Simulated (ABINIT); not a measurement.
# CdS (Greenockite): Bethe-Salpeter spectra with ABINIT, part 2 of 2

Wanted: excitons and ε₂ of CdS (Greenockite), with cost.

ABINIT 10.8.3; PBE and many-body steps on it, plane waves. Known limits of the many-body steps: not at the basis limit; no spin-orbit coupling; coarse k mesh; bindings not settled in the k mesh.

So far. Step 7 (Beyond Tamm-Dancoff): The lowest state lies at 1.820 eV, 0.213 eV under the direct gap. Step 9 (Empty states on the mesh, 6×6×4 mesh, 42 bands): On this mesh the gap is 1.516 eV.

## 11. Empty states on the mesh, 6×6×4 mesh, 42 bands

This step: DFT, PBE, plane waves, norm-conserving pseudopotentials.

Contents of run.abi:

```
acell 3*1.0 Angstrom
rprim 
  4.137000000025 -0.000000000006 0.000000000000
  -2.068500000008 3.582747095481 0.000000000000
  0.000000000000 0.000000000000 6.714400000000
ntypat 2
znucl 48 16
natom 4
typat 1 1 2 2
xred 
  0.666666666667 0.333333333333 0.000000000000
  0.333333333333 0.666666666667 0.500000000000
  0.666666666667 0.333333333333 0.375000000000
  0.333333333333 0.666666666667 0.875000000000
pp_dirpath "pseudos"
pseudos "Cd.upf, S.upf"
ecut 47
ngkpt 6 6 4
nshiftk 1
shiftk 0.11 0.21 0.31
kptopt 3
chksymbreak 0
iscf -2
irdden 1
istwfk *1
nband 42
nbdbuf 4
tolwfr 1e-09
nstep 60
prtvol 0
indata_prefix "in"
outdata_prefix "out"
tmpdata_prefix "tmp"
```

Started as:

```sh
OMP_NUM_THREADS=1 mpirun -n 4 abinit run.abi > log
```

It took 6.6 min on 4 MPI ranks of Intel Xeon Platinum 8488C (Sapphire Rapids), shared host; peak memory 1.3 GiB; 27 min of CPU time.

Numbers from this step:

* gap: 1.516 eV
* k of the valence top: 0.0183, 0.035, 0.0775
* k of the conduction bottom: 0.0183, 0.035, 0.0775
* least direct gap: 1.516 eV
* k points computed: 144
* lowest point of the top converged band, above the valence top: 11.34 eV

On this mesh the gap is 1.516 eV.

## 12. Denser, shifted k mesh (6×6×4)

This step: Bethe-Salpeter equation on PBE with a scissors shift, plane waves, norm-conserving pseudopotentials.

Changes to run.abi since step 11:

```diff
@@ -22,10 +22,23 @@
 chksymbreak 0
-iscf -2
+istwfk *1
+occopt 1
+irdwfk 1
+optdriver 99
+bs_calctype 1
+mbpt_sciss 0.835 eV
+bs_loband 21
+nband 31
+bs_exchange_term 1
+bs_coulomb_term 21
+bs_coupling 0
+bs_algorithm 2
+bs_freq_mesh 0 8 0.05 eV
+zcut 0.15 eV
+ecuteps 3
+ecutwfn 23.5
+inclvkb 2
+mdf_epsinf 13.55
 irdden 1
-istwfk *1
-nband 42
-nbdbuf 4
-tolwfr 1e-09
-nstep 60
-prtvol 0
+bs_haydock_niter 300
+bs_haydock_tol -0.02 0
 indata_prefix "in"
```

Run time: 8.4 min. Hardware: 4 MPI ranks; peak memory 5.7 GiB; 34 min of CPU time.

Numbers from this step:

```
direct gap of the transition levels : 2.351 eV
transitions in the window           : 4320
Coulomb term of one mesh cell       : 0.1242 eV
```

Mean over the three Cartesian directions of q; broadening 0.15 eV; transition window only. Limits: finite bands, cutoff and mesh; no spin-orbit coupling; exciton not shown settled in the k mesh. The ε₂ by photon energy; read off at these points:

```
photon energy (eV)     BSE  no electron-hole interaction  Kohn-Sham, no shift
              0.00       0                             0                    0
              0.20  0.0122                       0.00937               0.0212
              0.40  0.0250                        0.0191               0.0445
              0.60  0.0391                        0.0296               0.0733
              0.80  0.0552                        0.0414                0.114
              1.00  0.0748                        0.0553                0.183
              1.20   0.100                        0.0726                0.340
              1.40   0.137                        0.0958                0.886
              1.60   0.195                         0.130                 1.41
              1.80   0.310                         0.189                 1.19
              2.00   0.629                         0.319                 1.33
              2.20    1.71                         0.747                 1.51
              2.40    1.50                          1.51                 1.59
              2.60    1.74                          1.16                 2.02
              2.80    1.69                          1.39                 2.07
              3.00    2.16                          1.44                 2.22
              3.20    2.33                          1.60                 2.39
              3.40    2.85                          1.95                 2.29
              3.60    2.76                          2.10                 3.39
              3.80    3.24                          2.15                 3.90
              4.00    3.07                          2.43                 4.08
              4.20    4.11                          2.25                 5.83
              4.40    5.37                          3.17                 6.48
              4.60    5.25                          3.93                 6.47
              4.80    6.77                          3.97                 6.65
              4.95    7.98                          4.92                 6.55
              5.00    7.85                          5.46                 6.53
              5.20    6.80                          6.55                 6.04
              5.40    6.46                          6.46                 5.55
              5.60    5.91                          6.63                 6.30
              5.80    5.48                          6.54                 6.13
              6.00    4.52                          6.27                 5.10
              6.20    4.95                          5.45                 6.32
              6.40    4.83                          6.22                 7.70
              6.60    3.74                          6.35                 8.22
              6.80    3.96                          5.12                 7.63
              7.00    5.08                          6.02                 6.50
              7.20    5.71                          7.52                 6.16
              7.35    5.94                          8.10                 5.82
              7.40    5.92                          8.20                 5.68
              7.45    5.86                          8.23                 5.54
              7.60    5.36                          7.83                  5.4
              7.80    4.96                          6.61                 5.37
```

## 13. Window without empty bands

Changes to run.abi since step 12:

```diff
@@ -17,6 +17,6 @@
 ecut 47
-ngkpt 6 6 4
+ngkpt 3 3 2
 nshiftk 1
-shiftk 0.11 0.21 0.31
-kptopt 3
+shiftk 0 0 0
+kptopt 1
 chksymbreak 0
@@ -28,17 +28,14 @@
 mbpt_sciss 0.835 eV
-bs_loband 21
-nband 31
+bs_loband 22
+nband 26
 bs_exchange_term 1
-bs_coulomb_term 21
+bs_coulomb_term 11
 bs_coupling 0
-bs_algorithm 2
-bs_freq_mesh 0 8 0.05 eV
+bs_algorithm 1
+bs_freq_mesh 0 5 0.05 eV
 zcut 0.15 eV
-ecuteps 3
+ecuteps 4
 ecutwfn 23.5
 inclvkb 2
-mdf_epsinf 13.55
-irdden 1
-bs_haydock_niter 300
-bs_haydock_tol -0.02 0
+irdscr 1
 indata_prefix "in"
```

It took 2 s on 4 MPI ranks; peak memory 0.06 GiB.

The run stopped with an error after 2 s.

The program's words: BSp%nbnds cannot be smaller than homo while BSp%nbnds = 26 and Dtset%nelect =    52.00

The fault put into this input: window without empty bands.

## 14. The runs together

Times are wall times on 4 MPI ranks of Intel Xeon Platinum 8488C (Sapphire Rapids), shared host, good to a factor of about two.

```
                           run   mesh  transitions  broadening (eV)  direct gap (eV)  lowest state (eV)  binding (eV)  mesh cell's term (eV)  tallest peak (eV)  height     time
                      excitons  3×3×2          432             0.15            2.033              1.816         0.217                  0.248               1.85    35.5     14 s
    triplet (no exchange term)  3×3×2          216             0.15            2.033              1.781         0.252                  0.248                  -       -    6.4 s
           beyond Tamm-Dancoff  3×3×2          216             0.15            2.033              1.820         0.213                  0.248               1.85    34.3     10 s
               model screening  3×3×2          432             0.15            2.033                  -             -                  0.248               1.85    33.2     14 s
denser, shifted k mesh (6×6×4)  6×6×4         4320             0.15            2.351                  -             -                  0.124               4.95    7.98  8.4 min
denser, shifted k mesh (6×6×4)  6×6×4         4320             0.15            2.351                  -             -                  0.124               4.95    7.98  8.4 min
```

## 15. Results

```json
{"excitons": "lowest state 1.816 eV (not settled in the k mesh)", "triplet (no exchange term)": "lowest state 1.781 eV (not settled in the k mesh)", "beyond Tamm-Dancoff": "lowest state 1.820 eV (not settled in the k mesh)", "model screening": "tallest peak 1.9 eV", "denser, shifted k mesh (6×6×4)": "tallest peak 5.0 eV"}
```

In words: On the 3×3×2 mesh the lowest exciton lies at 1.816 eV, 0.217 eV below the direct gap; one cell of the mesh carries a screened Coulomb term of 0.25 eV by a cubic estimate, rough for this lattice, so this binding is not shown settled. Triplet (no exchange term), against «excitons (3×3×2)»: the lowest state moves by −0.035 eV (keys changed: nband, bs_exchange_term and bs_freq_mesh). Triplets are dark. Beyond Tamm-Dancoff, against «excitons (3×3×2)»: the lowest state stays within 0.01 eV (keys changed: nband, bs_coupling and bs_freq_mesh). Model screening, against «excitons (3×3×2)»: the tallest peak stays (keys changed: bs_coulomb_term, bs_algorithm, irdscr, mdf_epsinf, irdden, bs_haydock_niter and bs_haydock_tol). Denser, shifted k mesh (6×6×4), against «model screening (3×3×2)»: the tallest peak goes from 1.85 eV to 4.95 eV (keys changed: ngkpt, shiftk, kptopt, nband, ecuteps and the band window). Denser, shifted k mesh (6×6×4), against «denser, shifted k mesh (6×6×4)»: the tallest peak stays. For «beyond Tamm-Dancoff» the program prints the energy to 0.01 eV alone, so further digits and smaller shifts mean nothing. A rigid shift treats all transitions alike. In the G0W0 table the openings from the upper filled bands to the empty bands at the same k run from +0.83 to +0.98 eV (median +0.91), where the shift is +0.83 eV, so peaks stand off by such differences. Lines within a few meV of each other can be one level split by numerical noise, or distinct levels. Screening is static and electronic alone, and only transitions inside the band window count. The 3×3×2 mesh is coarse for this cell, which bears on the long-range parts of exchange and screening. The many-body steps are scalar-relativistic: spin-orbit coupling is not in them.

[Paths, hosts, dates, memory and timing lines, banners, echoed tables and standing remarks are left out of the program output.]

[Logs are printed without paths, hosts, clocks, repeated set-up lines and the standing remarks that a program may print on its own settings, such as how far it seeks lower states.]

[Runs of the session that timed out or met a known fault of the program may be left out.]

[Hosts, paths, dates, database ids (printed as entryN), source tags and the programs' standing remarks are cut or masked in the printed files.]

[G0W0 gaps are taken among the corrected bands and points alone; a level outside them can change the order at an edge.]

[Where the unnamed code stands beside ABINIT at settings called matched, ABINIT's density can come from a denser mesh and the files from another edition; pairs whose starting gaps differed by over 0.03 eV were left out, so agreement reads better than it is.]
